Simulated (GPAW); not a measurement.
# A GW run on MgSe (Fm-3m) in GPAW, with inputs changed

What do changed inputs do to GW on MgSe (Fm-3m)?

Calculated with GPAW 26.7.0; PBE and many-body steps on it, plane waves.

The database entry behind the starting cell differs from later determinations by our own check (0.1 to 0.3 % short, probably kX units), so it need not match the best structure at ambient conditions.

**1. Starting point**

Symmetry: Fm-3m, No. 225, cubic system. Conventional cell: a = 5.451 Å, b = 5.451 Å, c = 5.451 Å, α = 90.00°, β = 90.00°, γ = 90.00°. Mg has 6 Se at 2.73 Å nearest. Nearest to Se lie 6 Mg at 2.73 Å. Farther neighbours and most contacts between anions are not listed.

Coordinates:

```xyz
2
Lattice="0.0000 2.7255 2.7255 2.7255 0.0000 2.7255 2.7255 2.7255 0.0000" Properties=species:S:1:pos:R:3 pbc="T T T"
Mg    0.0000    0.0000    0.0000
Se    2.7255    2.7255    2.7255
```

The cell and positions come from the Crystallography Open Database and are kept as given unless a step says otherwise.

**2. Base**

This step: GPAW 26.7.0; G0W0 on PBE, plane waves, PAW.

G0W0 replaces the xc potential by the self-energy, built once from these orbitals. Only a window of levels is corrected, while the sums run over the empty bands that the input names.

Input file run.py:

```python
import json
import numpy as np
from gpaw.mpi import world
from gpaw.response.g0w0 import G0W0

gw = G0W0('full.gpw',
    filename='gw',
    kpts=[0, 5],
    bands=(6, 10),
    ecut=125,
    nbands=128,
    integrate_gamma='WS',
    mpa={'npoles': 4, 'wrange': [0, 40], 'varpi': 20.0, 'eta0': 0.01, 'eta_rest': 1.0, 'alpha': 1})
gw.calculate()
res = {mode: {k: v for k, v in r.items() if k != 'sigma_eskwn'}
       for mode, r in gw.all_results.items()}

if world.rank == 0:
    with open('result.json', 'w') as f:
        json.dump(res, f, default=lambda x: x.tolist())
```

Started as:

```sh
$ mpirun -n 4 gpaw python run.py
```

Numbers of over 12 decimals in the logs are rounded to 6 here.

Log:

```text
Using integrator: PointIntegrator
FrequencyGridDescriptor(from 0.000+0.010j to 40.000+20.000j eV, 8 points)
Nonperiodic BCs:  [False False False]
Using integrator: PointIntegrator
FrequencyGridDescriptor(from 0.000+0.010j to 40.000+20.000j eV, 8 points)
Nonperiodic BCs:  [False False False]
  ___  _ _ _
 |   || | | |
 | | || | | |
 |__ ||_____|
 |___|

BZ k-points: Symmetries present (total): 48

  [... matrices ...]
64 k-points: 4 x 4 x 4 Monkhorst-Pack grid + [1/8,1/8,1/8]
8 k-points in the irreducible part of the Brillouin zone
       k-points in crystal coordinates                weights
   0:     0.00000000    0.00000000    0.00000000          1/64
   1:     0.25000000    0.25000000    0.00000000          6/64
   2:     0.25000000    0.25000000    0.25000000          8/64
   3:     0.50000000    0.25000000   -0.25000000          6/64
   4:     0.50000000    0.25000000    0.25000000         12/64
   5:     0.50000000    0.50000000    0.00000000          3/64
   6:     0.50000000    0.50000000    0.25000000         24/64
   7:     0.50000000    0.50000000    0.50000000          4/64

Distributing spins, k-points and bands (1 x 2 x 4) over 4 processes
Number of blocks: 1

Quasi particle states:
k-points (IBZ indices): [0, 5]
Band range: (6, 10)
  [... matrices ...]
Computational parameters:
Plane wave cut-off: 125 eV
Number of bands: 128
Coulomb cutoff: None
Broadening: 0.1 eV

fxc modes: GW
Kernel: RPA
Using multipole approximation:
  Number of poles: 4
  Energy range: Re(E[-1]) = 1.470 Hartree
  Imaginary range: Im(E[-1]) = 0.735 Hartree
  Imaginary shift: Im(E[1]) = 0.037 Hartree
  Imaginary Origin shift: Im(E[0])= 0.000 Hartree
Summing all q:

Calculating screened Coulomb potential
No Coulomb truncation
FrequencyGridDescriptor(from 0.000+0.010j to 40.000+20.000j eV, 8 points)
Removing empty qpoint cache files...

Calculating chi0 body with:
    Ground state adapter containing:
    Number of spins: 1
    Number of kpoints: 64
    Number of irreducible kpoints: 8
    Number of completely occupied states: 8
    Number of partially occupied states: 8
    Occupied states memory: 0.9765625 M / cpu

    Linear response parametrization:
    q_c: [0.0, 0.0, 0.0]
    Number of frequency points: 8
    Planewave cutoff: 125.0
    Number of bands: 128
    Number of planewaves: 137
    Broadening (eta): 1e-06
    comm.size: 4
    kncomm.size: 4
    blockcomm.size: 1

    Memory estimate of potentially large arrays:
        chi0_wGG: 2.291138 M / cpu
Integrating chi0 body.

Symmetries of q_c:
    Direct symmetries (Uq -> q): 48
    Indirect symmetries (TUq -> q): 0
In total 48 allowed symmetries.

  [... matrices ...]
8 groups of equivalent kpoints. 87.5% reduction.

Integral kind: response function
Integrating chi0 head and wings.

Symmetries of q_c:
    Direct symmetries (Uq -> q): 48
    Indirect symmetries (TUq -> q): 0
In total 48 allowed symmetries.

  [... matrices ...]
8 groups of equivalent kpoints. 87.5% reduction.

Integral kind: response function wings

Calculating chi0 body with:
    Ground state adapter containing:
    Number of spins: 1
    Number of kpoints: 64
    Number of irreducible kpoints: 8
    Number of completely occupied states: 8
    Number of partially occupied states: 8
    Occupied states memory: 0.9765625 M / cpu

    Linear response parametrization:
[... the further q-points ...]

Results:
f:      Occupation numbers
eps:     KS-eigenvalues [eV]
vxc:     KS vxc [eV]
exx:     Exact exchange [eV]
sigma:   Self-energies [eV]
dsigma:  Self-energy derivatives
Z:       Renormalization factors
qp:      QP-energies [eV]

k-point 0 (0): (0.000, 0.000, 0.000)                GW
band       f     eps     vxc     exx   sigma  dsigma       Z      qp
                                                                   GW
   6   1.000   4.958 -15.182 -17.781   1.609  -0.279   0.782   4.184
   7   1.000   4.958 -15.182 -17.781   1.609  -0.279   0.782   4.184
   8   0.000   7.580 -13.074  -8.703  -3.727  -0.242   0.805   8.098
   9   0.000  12.387  -9.471  -4.731  -4.379  -0.258   0.795  12.673

k-point 1 (5): (0.500, 0.500, 0.000)                GW
band       f     eps     vxc     exx   sigma  dsigma       Z      qp
                                                                   GW
   6   1.000   3.175 -13.664 -16.892   2.029  -0.300   0.769   2.252
   7   1.000   3.175 -13.664 -16.892   2.029  -0.300   0.769   2.252
   8   0.000   6.780 -10.812  -6.896  -3.521  -0.242   0.805   7.098
   9   0.000   8.925  -8.576  -4.563  -3.822  -0.234   0.810   9.081
```

Run time: 31 s. Hardware: 4 MPI ranks of Arm Neoverse V2, shared host; peak memory 1 GiB; 2.1 min of CPU time.

Numbers from this step:

* G0W0 gap on the points computed: 2.914 eV
* least direct G0W0 gap on the computed points: 3.914 eV
* Z at the valence top: 0.7820
* Z at the conduction bottom: 0.8048
* starting gap on the mesh: 1.822 eV
* k of the valence top: 0, 0, 0
* k of the conduction bottom: 0.5, 0.5, 0

The gap on the mesh goes from 1.82 eV to 2.91 eV, a correction of +1.09 eV.

**3. Number of poles**

run.py: that of step 2 with these lines changed.

```diff
@@ -12,3 +12,3 @@
     integrate_gamma='WS',
-    mpa={'npoles': 4, 'wrange': [0, 40], 'varpi': 20.0, 'eta0': 0.01, 'eta_rest': 1.0, 'alpha': 1})
+    mpa={'npoles': 2, 'wrange': [0, 30], 'varpi': 20.0, 'eta0': 0.01, 'eta_rest': 1.0, 'alpha': 1})
 gw.calculate()
```

Started as:

```sh
$ mpirun -n 4 gpaw python run.py
```

Log:

```text
Using integrator: PointIntegrator
FrequencyGridDescriptor(from 0.000+0.010j to 30.000+20.000j eV, 4 points)
Nonperiodic BCs:  [False False False]
Using integrator: PointIntegrator
FrequencyGridDescriptor(from 0.000+0.010j to 30.000+20.000j eV, 4 points)
Nonperiodic BCs:  [False False False]
  ___  _ _ _
 |   || | | |
 | | || | | |
 |__ ||_____|
 |___|

BZ k-points: Symmetries present (total): 48

  [... matrices ...]
64 k-points: 4 x 4 x 4 Monkhorst-Pack grid + [1/8,1/8,1/8]
8 k-points in the irreducible part of the Brillouin zone
       k-points in crystal coordinates                weights
   0:     0.00000000    0.00000000    0.00000000          1/64
   1:     0.25000000    0.25000000    0.00000000          6/64
   2:     0.25000000    0.25000000    0.25000000          8/64
[...]
6:     0.50000000    0.50000000    0.25000000         24/64
   7:     0.50000000    0.50000000    0.50000000          4/64

Distributing spins, k-points and bands (1 x 2 x 4) over 4 processes
Number of blocks: 1

Quasi particle states:
k-points (IBZ indices): [0, 5]
Band range: (6, 10)
  [... matrices ...]
Computational parameters:
Plane wave cut-off: 125 eV
Number of bands: 128
Coulomb cutoff: None
Broadening: 0.1 eV

fxc modes: GW
Kernel: RPA
Using multipole approximation:
  Number of poles: 2
  Energy range: Re(E[-1]) = 1.102 Hartree
  Imaginary range: Im(E[-1]) = 0.735 Hartree
  Imaginary shift: Im(E[1]) = 0.037 Hartree
  Imaginary Origin shift: Im(E[0])= 0.000 Hartree
Summing all q:

Calculating screened Coulomb potential
No Coulomb truncation
FrequencyGridDescriptor(from 0.000+0.010j to 30.000+20.000j eV, 4 points)
Removing empty qpoint cache files...

Calculating chi0 body with:
    Ground state adapter containing:
    Number of spins: 1
[...]
Number of frequency points: 4
    Planewave cutoff: 125.0
    Number of bands: 128
    Number of planewaves: 137
    Broadening (eta): 1e-06
    comm.size: 4
    kncomm.size: 4
    blockcomm.size: 1

    Memory estimate of potentially large arrays:
        chi0_wGG: 1.145569 M / cpu
Integrating chi0 body.

Symmetries of q_c:
    Direct symmetries (Uq -> q): 48
    Indirect symmetries (TUq -> q): 0
In total 48 allowed symmetries.

  [... matrices ...]
8 groups of equivalent kpoints. 87.5% reduction.

Integral kind: response function
Integrating chi0 head and wings.

Symmetries of q_c:
    Direct symmetries (Uq -> q): 48
    Indirect symmetries (TUq -> q): 0
In total 48 allowed symmetries.

  [... matrices ...]
8 groups of equivalent kpoints. 87.5% reduction.

Integral kind: response function wings

Calculating chi0 body with:
    Ground state adapter containing:
    Number of spins: 1
    Number of kpoints: 64
    Number of irreducible kpoints: 8
    Number of completely occupied states: 8
    Number of partially occupied states: 8
    Occupied states memory: 0.9765625 M / cpu

    Linear response parametrization:
[... the further q-points ...]

Results:
f:      Occupation numbers
eps:     KS-eigenvalues [eV]
vxc:     KS vxc [eV]
exx:     Exact exchange [eV]
sigma:   Self-energies [eV]
dsigma:  Self-energy derivatives
Z:       Renormalization factors
qp:      QP-energies [eV]

k-point 0 (0): (0.000, 0.000, 0.000)                GW
band       f     eps     vxc     exx   sigma  dsigma       Z      qp
                                                                   GW
   6   1.000   4.958 -15.182 -17.781   1.767  -0.268   0.789   4.302
   7   1.000   4.958 -15.182 -17.781   1.767  -0.268   0.789   4.302
   8   0.000   7.580 -13.074  -8.703  -3.633  -0.233   0.811   8.178
[...]
k-point 1 (5): (0.500, 0.500, 0.000)                GW
band       f     eps     vxc     exx   sigma  dsigma       Z      qp
                                                                   GW
[...]
8   0.000   6.780 -10.812  -6.896  -3.423  -0.231   0.812   7.180
   9   0.000   8.925  -8.576  -4.563  -3.756  -0.223   0.817   9.136
```

Elapsed: 21 s, on 4 MPI ranks; peak memory 1 GiB; 83 s of CPU time.

Numbers from this step:

| Quantity | Value |
| --- | --- |
| G0W0 gap on the points computed | 2.878 eV |
| least direct G0W0 gap on the computed points | 3.876 eV |
| Z at the valence top | 0.7888 |
| Z at the conduction bottom | 0.8121 |
| starting gap on the mesh | 1.822 eV |
| k of the valence top | 0, 0, 0 |
| k of the conduction bottom | 0.5, 0.5, 0 |

Against G0W0 in GPAW (4×4×4 mesh, 128 bands, screening to 125 eV, multipole), the gap moves by −0.035 eV.

**4. The runs together**

Times are wall times on 4 MPI ranks of Arm Neoverse V2, shared host, good to a factor of about two.

```csv
run,mesh,bands,screening cutoff (eV),DFT gap (eV),gap on the mesh (eV),direct (eV),time
base,4×4×4,128,125,1.822,2.914,3.914,31 s
number of poles,4×4×4,128,125,1.822,2.878,3.876,21 s
```

**5. Results**

| Property | Result |
| --- | --- |
| base | 2.914 eV |
| number of poles | 2.878 eV |
| known limits | not at the basis limit; no spin-orbit coupling; coarse k mesh |

What this shows: Number of poles: −0.035 eV against base. Bands and cutoff are finite, so the gap is not at the basis limit. The miss can reach some tenths of an eV and take either sign; the mesh is an error of its own. These stock PAW sets were not made for GW; the filled d or f shell of Se lies in the frozen core, which bears on start and correction. In the G0W0 runs levels were corrected at 2 k points alone, so a gap called «on the mesh» is the least over those, and an edge elsewhere would be missed. The 4×4×4 mesh is coarse for this cell, which bears on the long-range parts of exchange and screening. The many-body steps are scalar-relativistic: spin-orbit coupling is not in them.

[Paths, hosts, dates, memory and timing lines, banners, echoed tables and standing remarks are left out of the program output.]

[Logs are printed without paths, hosts, clocks, repeated set-up lines and the standing remarks that a program may print on its own settings, such as how far it seeks lower states.]

[Runs of the session that timed out or met a known fault of the program may be left out.]

[Hosts, paths, dates, database ids (printed as entryN), source tags and the programs' standing remarks are cut or masked in the printed files.]
